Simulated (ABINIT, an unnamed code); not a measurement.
# A GW chain in ABINIT: RbBr (Fm-3m), part 2 of 3

Wanted: ground state, empty states, screening and self-energy for RbBr (Fm-3m).

ABINIT 10.8.3.22 (patched build); PBE and many-body steps on it, plane waves. Known limits of the many-body steps: not at the basis limit; no spin-orbit coupling.

So far. Step 2 (Ground state): The gap is direct, at Γ.

The database entry behind the starting cell differs from later determinations by our own check (about 0.5 % short), so it need not match the best structure at ambient conditions.

## (3) Bands along the symmetry lines

Level of this step: DFT, PBE, plane waves, norm-conserving pseudopotentials (ABINIT).

The cheap functional maps the bands first; the places of the edges decide which points the dearer methods must see.

run.abi reads:

```
acell 3*1.0 Angstrom
rprim 
  0.000000000000 3.427000000000 3.427000000000
  3.427000000000 0.000000000000 3.427000000000
  3.427000000000 3.427000000000 -0.000000000000
ntypat 2
znucl 37 35
natom 2
typat 1 2
xred 
  0.000000000000 0.000000000000 0.000000000000
  0.500000000000 0.500000000000 0.500000000000
pp_dirpath "pseudos"
pseudos "Rb.upf, Br.upf"
ecut 19
iscf -2
irdden 1
kptopt 0
nkpt 50
kpt 
  0.00000000 0.00000000 0.00000000
  0.06250000 0.00000000 0.06250000
  0.12500000 0.00000000 0.12500000
  0.18750000 0.00000000 0.18750000
  0.25000000 0.00000000 0.25000000
  0.31250000 0.00000000 0.31250000
  0.37500000 0.00000000 0.37500000
  0.43750000 0.00000000 0.43750000
  0.50000000 0.00000000 0.50000000
  0.51562500 0.03125000 0.51562500
  0.53125000 0.06250000 0.53125000
  0.54687500 0.09375000 0.54687500
  0.56250000 0.12500000 0.56250000
  0.57812500 0.15625000 0.57812500
  0.59375000 0.18750000 0.59375000
  0.60937500 0.21875000 0.60937500
  0.62500000 0.25000000 0.62500000
  0.37500000 0.37500000 0.75000000
  0.32812500 0.32812500 0.65625000
  0.28125000 0.28125000 0.56250000
  0.23437500 0.23437500 0.46875000
  0.18750000 0.18750000 0.37500000
  0.14062500 0.14062500 0.28125000
  0.09375000 0.09375000 0.18750000
  0.04687500 0.04687500 0.09375000
  0.00000000 0.00000000 0.00000000
  0.06250000 0.06250000 0.06250000
  0.12500000 0.12500000 0.12500000
  0.18750000 0.18750000 0.18750000
  0.25000000 0.25000000 0.25000000
  0.31250000 0.31250000 0.31250000
  0.37500000 0.37500000 0.37500000
  0.43750000 0.43750000 0.43750000
  0.50000000 0.50000000 0.50000000
  0.50000000 0.46875000 0.53125000
  0.50000000 0.43750000 0.56250000
  0.50000000 0.40625000 0.59375000
  0.50000000 0.37500000 0.62500000
  0.50000000 0.34375000 0.65625000
  0.50000000 0.31250000 0.68750000
  0.50000000 0.28125000 0.71875000
  0.50000000 0.25000000 0.75000000
  0.50000000 0.21875000 0.71875000
  0.50000000 0.18750000 0.68750000
  0.50000000 0.15625000 0.65625000
  0.50000000 0.12500000 0.62500000
  0.50000000 0.09375000 0.59375000
  0.50000000 0.06250000 0.56250000
  0.50000000 0.03125000 0.53125000
  0.50000000 0.00000000 0.50000000
istwfk *1
nband 15
nbdbuf 2
tolwfr 1e-08
nstep 40
prtwf 0
prtvol 0
indata_prefix "in"
outdata_prefix "out"
tmpdata_prefix "tmp"
```

Launch:

```
abinit run.abi > log
```

Numbers of over 12 decimals in the logs are rounded to 6 here.

The program printed:

```text
.Version 10.8.3.22 of ABINIT. v10.8.2 released Aug 2026.

 Symmetries : space group Fm -3 m (#225); Bravais cF (face-center cubic)
[... echo of the input left out ...]
== DATASET  1 ==================================================================
-   mpi_nproc: 1, omp_nthreads: -1 (-1 if OMP is not activated)

--- !DatasetInfo
iteration_state: {dtset: 1, }
dimensions: {natom: 2, nkpt: 50, mband: 15, nsppol: 1, nspinor: 1, nspden: 1, mpw: 2180, }
cutoff_energies: {ecut:  19.0, pawecutdg:  -1.0, }
electrons: {nelect:   1.60000000E+01, charge:   0.00000000E+00, occopt:   1.00000000E+00, tsmear:   1.00000000E-02, }

 Real(R)+Recip(G) space primitive vectors, cartesian coordinates (Bohr,Bohr^-1):
 R(1)=  0.0000000  6.4760914  6.4760914  G(1)= -0.0772071  0.0772071  0.0772071
 R(2)=  6.4760914  0.0000000  6.4760914  G(2)=  0.0772071 -0.0772071  0.0772071
 R(3)=  6.4760914  6.4760914  0.0000000  G(3)=  0.0772071  0.0772071 -0.0772071
 Unit cell volume ucvol=  5.4321144E+02 bohr^3
 Angles (23,13,12)=  6.00000000E+01  6.00000000E+01  6.00000000E+01 degrees

 getcut: wavevector=  0.0000  0.0000  0.0000  ngfft=  36  36  36
         ecut(hartree)=     19.000   => boxcut(ratio)=   2.00324

--- Pseudopotential description ------------------------------------------------
- Rb Generated using ONCVPSP code by D. R. Hamann
- 37.00000   9.00000  171031                  znucl, zion, pspdat
12 -101130 2 -1 2308                          pspcod,pspxc,lmax,lloc,mmax
     nproj     2     2     2
  pspatm : epsatm=   34.45470878
         --- l  ekb(1:nproj) -->
             0    8.246201   -0.469081
             1    3.243116   -0.369397
             2   -1.026759    0.985281
 pspatm: atomic psp has been read  and splines computed

- Br Generated using ONCVPSP code by D. R. Hamann
- 35.00000   7.00000  171031                  znucl, zion, pspdat
12 -101130 2 -1 1098                          pspcod,pspxc,lmax,lloc,mmax
     nproj     2     2     2
  pspatm : epsatm=   11.64859065
         --- l  ekb(1:nproj) -->
[...]
pspatm: atomic psp has been read  and splines computed

--------------------------------------------------------------------------------

================================================================================
 prteigrs : about to open file out_EIG
 Non-SCF case, kpt    1 (  0.00000  0.00000  0.00000), residuals and eigenvalues=
  1.84E-09  3.21E-09  1.82E-09  5.89E-09  4.90E-09  1.92E-09  1.94E-09  3.79E-09
  8.28E-09  7.50E-09  9.35E-10  2.63E-09  1.12E-09  5.88E-09  1.02E-08
 -9.3590E-01 -4.8605E-01 -3.5047E-01 -3.5047E-01 -3.5047E-01 -3.8280E-02
 -3.8280E-02 -3.8280E-02  1.2208E-01  2.2944E-01  2.2944E-01  2.2944E-01
[...]
Non-SCF case, kpt    2 (  0.06250  0.00000  0.06250), residuals and eigenvalues=
  1.74E-09  1.78E-09  1.71E-09  5.78E-09  1.33E-09  5.87E-09  1.38E-09  5.68E-09
[...]
4.97E-09  6.57E-09  3.75E-09  3.05E-09  5.90E-09  9.64E-09  1.44E-09  6.43E-09
  4.56E-09  1.43E-09  1.55E-09  6.12E-09  9.22E-09  9.10E-09  9.82E-06
[...]
Non-SCF case, kpt   49 (  0.50000  0.03125  0.53125), residuals and eigenvalues=
[...]
Non-SCF case, kpt   50 (  0.50000  0.00000  0.50000), residuals and eigenvalues=
[...]
-9.3547E-01 -4.8409E-01 -3.5718E-01 -3.5312E-01 -3.5312E-01 -5.5652E-02
 -4.4118E-02 -4.4118E-02  1.6807E-01  2.2384E-01  2.9994E-01  3.0018E-01
[...]
--- !ResultsGS
iteration_state: {dtset: 1, }
comment   : Summary of ground state results
lattice_vectors:
- [  0.0000000,   6.4760914,   6.4760914, ]
- [  6.4760914,   0.0000000,   6.4760914, ]
- [  6.4760914,   6.4760914,  -0.0000000, ]
lattice_lengths: [   9.15858,    9.15858,    9.15858, ]
lattice_angles: [ 60.000,  60.000,  60.000, ] # degrees, (23, 13, 12)
lattice_volume:   5.4321144E+02
convergence: {deltae:  0.000E+00, res2:  0.000E+00, residm:  9.895E-09, diffor:  0.000E+00, }
etotal    :  -4.29380900E+01
entropy   :   0.00000000E+00
fermie    :  -3.82805169E-02
cartesian_stress_tensor: null
pressure_GPa: null
xred      :
- [  0.0000E+00,   0.0000E+00,   0.0000E+00, Rb]
- [  5.0000E-01,   5.0000E-01,   5.0000E-01, Br]
cartesian_forces: null
force_length_stats: {min: null, max: null, mean: null, }

 Integrated electronic density in atomic spheres:
 ------------------------------------------------
 Atom  Sphere_radius  Integrated_density
[...]
================================================================================

 ----iterations are completed or convergence reached----

 Mean square residual over all n,k,spin=   46.489E-10; max=  98.950E-10
 reduced coordinates (array xred) for    2 atoms
       0.000000000000      0.000000000000      0.000000000000
       0.500000000000      0.500000000000      0.500000000000

 cartesian coordinates (angstrom) at end:
    1      0.000000     0.000000     0.000000
    2      3.427000     3.427000     3.427000
 length scales=  1.889726125908  1.889726125908  1.889726125908 bohr
              =  1.000000000000  1.000000000000  1.000000000000 angstroms
 prteigrs : about to open file out_EIG
 Eigenvalues (hartree) for nkpt=  50  k points:
 kpt#   1, nband= 15, wtk=  1.00000, kpt=  0.0000  0.0000  0.0000 (reduced coord)
[...]
kpt#   2, nband= 15, wtk=  1.00000, kpt=  0.0625  0.0000  0.0625 (reduced coord)
[...]
kpt#   3, nband= 15, wtk=  1.00000, kpt=  0.1250  0.0000  0.1250 (reduced coord)
[...]
kpt#  49, nband= 15, wtk=  1.00000, kpt=  0.5000  0.0313  0.5313 (reduced coord)
  -0.93547   -0.48413   -0.35714   -0.35316   -0.35299   -0.05558   -0.04460   -0.04428
   0.16902    0.22510    0.29774    0.30111    0.30793    0.35988    0.36087
 kpt#  50, nband= 15, wtk=  1.00000, kpt=  0.5000  0.0000  0.5000 (reduced coord)
  -0.93547   -0.48409   -0.35718   -0.35312   -0.35312   -0.05565   -0.04412   -0.04412
   0.16807    0.22384    0.29994    0.30018    0.30871    0.35982    0.35982

== END DATASET(S) ==============================================================
================================================================================

 -outvars: echo values of variables after computation  --------
            nband          15
             nkpt          50
          spgroup         225
 [... the other variables as echoed above ...]

 Calculation completed.
```

Numbers from this step:

```
gap                        : 4.364 eV
k of the valence top       : 0, 0, 0
k of the conduction bottom : 0, 0, 0
least direct gap           : 4.364 eV
```

The gap is 4.364 eV, as in the run before at this level.

The electronic bands at the labelled points (eV, zero at the top of the highest filled band; v1 is the highest filled band, c1 the lowest empty one):

```csv
point,v4,v3,v2,v1,c1,c2,c3,c4
Γ,-8.50,0.00,0.00,0.00,4.36,7.29,7.29,7.29
halfway,-8.49,-0.60,-0.10,-0.10,5.72,6.25,8.62,8.76
X,-8.57,-0.47,-0.16,-0.16,5.62,7.13,9.20,9.21
halfway,-8.56,-0.46,-0.26,-0.19,5.82,7.40,8.82,9.28
U,-8.53,-0.49,-0.41,-0.26,6.35,8.13,8.16,8.86
jump to K,-8.53,-0.49,-0.41,-0.26,6.35,8.13,8.16,8.86
halfway,-8.46,-0.67,-0.28,-0.15,6.03,6.98,8.06,8.80
Γ,-8.50,0.00,0.00,0.00,4.36,7.29,7.29,7.29
halfway,-8.47,-0.56,-0.18,-0.18,5.63,7.15,8.01,8.01
L,-8.45,-0.99,-0.35,-0.35,6.82,7.72,9.49,9.49
halfway,-8.48,-0.76,-0.35,-0.33,6.98,7.42,8.88,9.00
W,-8.48,-0.49,-0.35,-0.35,7.09,7.09,8.27,8.62
halfway,-8.52,-0.44,-0.33,-0.22,6.02,7.60,8.43,9.14
X,-8.57,-0.47,-0.16,-0.16,5.62,7.13,9.20,9.21
```

The electronic bands as a text plot (rows in eV, shown from -8.0 to 8.2 only):

```
    7.8 |+ +++          ++++    +++++ ++   ++   ++++++      ++
    7.2 |++++      +++++    ++++++++++++++++++++  ++++++++++  +++
    6.5 |    ++++++      +++  ++               +++         ++
    5.8 |     +++++++++++       +           +++              ++++
    5.1 |  +++                   ++++      +
    4.5 |++                          ++++++
    3.8 |
    3.1 |
    2.4 |
    1.8 |
    1.1 |
    0.4 |
   -0.2 |********************************************************
   -0.9 |     ****         ******            ***********
   -1.6 |
   -2.3 |
   -2.9 |
   -3.6 |
   -4.3 |
   -5.0 |
   -5.6 |
   -6.3 |
   -7.0 |
   -7.7 |
         Γ           X  U|K            Γ         L        W     X
```

## (4) Empty states on the mesh, 4×4×4 mesh, 51 bands

The sums over transitions need many empty states on a uniform mesh; this step solves for them.

run.abi reads:

```
acell 3*1.0 Angstrom
rprim 
  0.000000000000 3.427000000000 3.427000000000
  3.427000000000 0.000000000000 3.427000000000
  3.427000000000 3.427000000000 -0.000000000000
ntypat 2
znucl 37 35
natom 2
typat 1 2
xred 
  0.000000000000 0.000000000000 0.000000000000
  0.500000000000 0.500000000000 0.500000000000
pp_dirpath "pseudos"
pseudos "Rb.upf, Br.upf"
ecut 19
ngkpt 4 4 4
nshiftk 1
shiftk 0 0 0
kptopt 1
chksymbreak 0
iscf -2
irdden 1
istwfk *1
nband 51
nbdbuf 4
tolwfr 1e-09
nstep 60
prtvol 0
indata_prefix "in"
outdata_prefix "out"
tmpdata_prefix "tmp"
```

Launch:

```
abinit run.abi > log
```

The program printed:

```text
.Version 10.8.3.22 of ABINIT. v10.8.2 released Aug 2026.

 Symmetries : space group Fm -3 m (#225); Bravais cF (face-center cubic)
[... echo of the input left out ...]
== DATASET  1 ==================================================================
-   mpi_nproc: 1, omp_nthreads: -1 (-1 if OMP is not activated)

--- !DatasetInfo
iteration_state: {dtset: 1, }
dimensions: {natom: 2, nkpt: 8, mband: 51, nsppol: 1, nspinor: 1, nspden: 1, mpw: 2180, }
cutoff_energies: {ecut:  19.0, pawecutdg:  -1.0, }
electrons: {nelect:   1.60000000E+01, charge:   0.00000000E+00, occopt:   1.00000000E+00, tsmear:   1.00000000E-02, }

 Real(R)+Recip(G) space primitive vectors, cartesian coordinates (Bohr,Bohr^-1):
 R(1)=  0.0000000  6.4760914  6.4760914  G(1)= -0.0772071  0.0772071  0.0772071
 R(2)=  6.4760914  0.0000000  6.4760914  G(2)=  0.0772071 -0.0772071  0.0772071
 R(3)=  6.4760914  6.4760914  0.0000000  G(3)=  0.0772071  0.0772071 -0.0772071
 Unit cell volume ucvol=  5.4321144E+02 bohr^3
 Angles (23,13,12)=  6.00000000E+01  6.00000000E+01  6.00000000E+01 degrees

 getcut: wavevector=  0.0000  0.0000  0.0000  ngfft=  36  36  36
         ecut(hartree)=     19.000   => boxcut(ratio)=   2.00324

--- Pseudopotential description ------------------------------------------------
- Rb Generated using ONCVPSP code by D. R. Hamann
- 37.00000   9.00000  171031                  znucl, zion, pspdat
12 -101130 2 -1 2308                          pspcod,pspxc,lmax,lloc,mmax
     nproj     2     2     2
  pspatm : epsatm=   34.45470878
         --- l  ekb(1:nproj) -->
             0    8.246201   -0.469081
             1    3.243116   -0.369397
             2   -1.026759    0.985281
 pspatm: atomic psp has been read  and splines computed

- Br Generated using ONCVPSP code by D. R. Hamann
- 35.00000   7.00000  171031                  znucl, zion, pspdat
12 -101130 2 -1 1098                          pspcod,pspxc,lmax,lloc,mmax
     nproj     2     2     2
  pspatm : epsatm=   11.64859065
         --- l  ekb(1:nproj) -->
[...]
pspatm: atomic psp has been read  and splines computed

--------------------------------------------------------------------------------

================================================================================
 prteigrs : about to open file out_EIG
 Non-SCF case, kpt    1 (  0.00000  0.00000  0.00000), residuals and eigenvalues=
  8.33E-10  8.17E-10  2.14E-10  4.15E-10  7.16E-10  2.15E-10  3.40E-10  8.46E-10
  5.65E-10  1.57E-10  1.49E-10  7.12E-10  2.38E-10  2.21E-10  8.90E-11  2.52E-10
  5.83E-10  6.18E-10  2.05E-10  4.97E-10  4.52E-10  4.31E-10  6.68E-10  9.53E-11
[...]
-9.3590E-01 -4.8605E-01 -3.5047E-01 -3.5047E-01 -3.5047E-01 -3.8280E-02
 -3.8280E-02 -3.8280E-02  1.2208E-01  2.2944E-01  2.2944E-01  2.2944E-01
  2.6211E-01  2.6211E-01  3.6530E-01  5.4374E-01  5.4374E-01  5.4374E-01
[...]
1.0795E+00  1.0795E+00  1.0795E+00  1.1138E+00  1.1138E+00  1.1138E+00
  1.1486E+00  1.1885E+00  1.1885E+00  1.1885E+00  1.1893E+00  1.1893E+00
[...]
prteigrs : prtvol=0 or 1, do not print more k-points.

--- !ResultsGS
iteration_state: {dtset: 1, }
comment   : Summary of ground state results
lattice_vectors:
- [  0.0000000,   6.4760914,   6.4760914, ]
- [  6.4760914,   0.0000000,   6.4760914, ]
- [  6.4760914,   6.4760914,  -0.0000000, ]
lattice_lengths: [   9.15858,    9.15858,    9.15858, ]
lattice_angles: [ 60.000,  60.000,  60.000, ] # degrees, (23, 13, 12)
lattice_volume:   5.4321144E+02
convergence: {deltae:  0.000E+00, res2:  0.000E+00, residm:  9.894E-10, diffor:  0.000E+00, }
etotal    :  -4.29380900E+01
entropy   :   0.00000000E+00
fermie    :  -3.82805169E-02
cartesian_stress_tensor: null
pressure_GPa: null
xred      :
- [  0.0000E+00,   0.0000E+00,   0.0000E+00, Rb]
- [  5.0000E-01,   5.0000E-01,   5.0000E-01, Br]
cartesian_forces: null
force_length_stats: {min: null, max: null, mean: null, }

 Integrated electronic density in atomic spheres:
 ------------------------------------------------
 Atom  Sphere_radius  Integrated_density
[...]
================================================================================

 ----iterations are completed or convergence reached----

 Mean square residual over all n,k,spin=   44.923E-11; max=  98.943E-11
 reduced coordinates (array xred) for    2 atoms
[...]
0.500000000000      0.500000000000      0.500000000000

 cartesian coordinates (angstrom) at end:
    1      0.000000     0.000000     0.000000
    2      3.427000     3.427000     3.427000
 length scales=  1.889726125908  1.889726125908  1.889726125908 bohr
              =  1.000000000000  1.000000000000  1.000000000000 angstroms
 prteigrs : about to open file out_EIG
 Eigenvalues (hartree) for nkpt=   8  k points:
 kpt#   1, nband= 51, wtk=  0.01563, kpt=  0.0000  0.0000  0.0000 (reduced coord)
[...]
0.89193    0.89193    0.89193    0.91750    1.07947    1.07947    1.07947    1.11385
   1.11385    1.11385    1.14862    1.18849    1.18849    1.18849    1.18933    1.18933
   1.18933    1.19094    1.22369
 prteigrs : prtvol=0 or 1, do not print more k-points.

== END DATASET(S) ==============================================================
================================================================================

 -outvars: echo values of variables after computation  --------
            nband          51
             nkpt           8
          spgroup         225
 [... the other variables as echoed above ...]

 Calculation completed.
```

Numbers from this step:

- gap: 4.364 eV
- k of the valence top: 0, 0, 0
- k of the conduction bottom: 0, 0, 0
- least direct gap: 4.364 eV
- k points computed: 8
- lowest point of the top converged band, above the valence top: 32.08 eV

On this mesh the gap is 4.364 eV.

## (5) Screening, 4×4×4 mesh, 47 bands, screening to 98 eV

The RPA dielectric matrix is built and inverted for each q.

This step: RPA screening on PBE, plane waves, norm-conserving pseudopotentials.

Edit run.abi of step 4 so:

```diff
@@ -20,10 +20,11 @@
 chksymbreak 0
-iscf -2
-irdden 1
 istwfk *1
-nband 51
-nbdbuf 4
-tolwfr 1e-09
-nstep 60
-prtvol 0
+occopt 1
+irdwfk 1
+optdriver 3
+nband 47
+ecuteps 3.6
+inclvkb 2
+awtr 1
+symchi 1
 indata_prefix "in"
```

Launch:

```
abinit run.abi > log
```

The program printed:

```text
.Version 10.8.3.22 of ABINIT. v10.8.2 released Aug 2026.

 Symmetries : space group Fm -3 m (#225); Bravais cF (face-center cubic)
[... echo of the input left out ...]
== DATASET  1 ==================================================================
-   mpi_nproc: 1, omp_nthreads: -1 (-1 if OMP is not activated)

--- !DatasetInfo
iteration_state: {dtset: 1, }
dimensions: {natom: 2, nkpt: 8, mband: 47, nsppol: 1, nspinor: 1, nspden: 1, mpw: 2180, }
cutoff_energies: {ecut:  19.0, pawecutdg:  -1.0, }
electrons: {nelect:   1.60000000E+01, charge:   0.00000000E+00, occopt:   1.00000000E+00, tsmear:   1.00000000E-02, }

 SCREENING: Calculation of the susceptibility and dielectric matrices

 Based on a program developped by R.W. Godby, V. Olevano, G. Onida, and L. Reining.
 Incorporated in ABINIT by V. Olevano, G.-M. Rignanese, and M. Torrent.
.Using double precision arithmetic ; gwpc =  8

[... cell and pseudopotentials left out ...]
--------------------------------------------------------------------------------

 ==== K-mesh for the wavefunctions ====
 Number of points in the irreducible wedge :     8
[... list of points left out ...]
 Together with 48 symmetry operations and time-reversal symmetry
 yields    64 points in the full Brillouin Zone.

 ==== Q-mesh for the screening function ====
 Number of points in the irreducible wedge :     8
[... list of points left out ...]
 Together with 48 symmetry operations and time-reversal symmetry
 yields    64 points in the full Brillouin Zone.

 setmesh: FFT mesh size selected  =    25x   25x   25
          total number of points  =        15625

 vcoul_init : cutoff-mode = AUXILIARY_FUNCTION
 q-points for optical limit:   1
     1)      0.000010    0.000020    0.000030

- screening: taking advantage of time-reversal symmetry
- Maximum band index for partially occupied states nbvw = 8
- Remaining bands to be divided among processors   nbcw = 39
- Number of bands treated by each node ~39

 Number of electrons calculated from density =   16.0000; Expected =   16.0000
 average of density, n =  0.029454
 r_s =    2.0087
 omega_plasma =   16.5551 [eV]

 calculating chi0 at frequencies [eV] :
  1    0.000000E+00    0.000000E+00
  2    0.000000E+00    1.655507E+01

--------------------------------------------------------------------------------
  q-point number  1        q = ( 0.000000, 0.000000, 0.000000) [r.l.u.]
--------------------------------------------------------------------------------
[... chi0 elements left out ...]
 For q-point:  0.000010 0.000020 0.000030
  dielectric constant =   2.3564
  dielectric constant without local fields =   2.8320

  Average fulfillment of the sum rule on Im[epsilon] for q-point    1 :     61.92  [%]
[... wings left out ...]
  q-point number  2        q = ( 0.250000, 0.000000, 0.000000) [r.l.u.]
--------------------------------------------------------------------------------
[... chi0 elements left out ...]
  Average fulfillment of the sum rule on Im[epsilon] for q-point    2 :     82.75  [%]

 [... 6 further q-points ...]
```

Numbers from this step:

```
ε∞ with local fields, on this mesh, along the program's q direction : 2.356
the same without local fields                                       : 2.832
plasma frequency                                                    : 16.56 eV
plane waves in the screening matrix                                 : 169
```

Local fields lower ε∞ by 17 %.

(Continued in part 3 of 3.)

[Paths, hosts, dates, memory and timing lines, banners, echoed tables and standing remarks are left out of the program output.]

[Logs are printed without paths, hosts, clocks, repeated set-up lines and the standing remarks that a program may print on its own settings, such as how far it seeks lower states.]

[Runs of the session that timed out or met a known fault of the program may be left out.]

[Hosts, paths, dates, database ids (printed as entryN), source tags and the programs' standing remarks are cut or masked in the printed files.]

[G0W0 gaps are taken among the corrected bands and points alone; a level outside them can change the order at an edge.]

[Where the unnamed code stands beside ABINIT at settings called matched, ABINIT's density can come from a denser mesh and the files from another edition; pairs whose starting gaps differed by over 0.03 eV were left out, so agreement reads better than it is.]
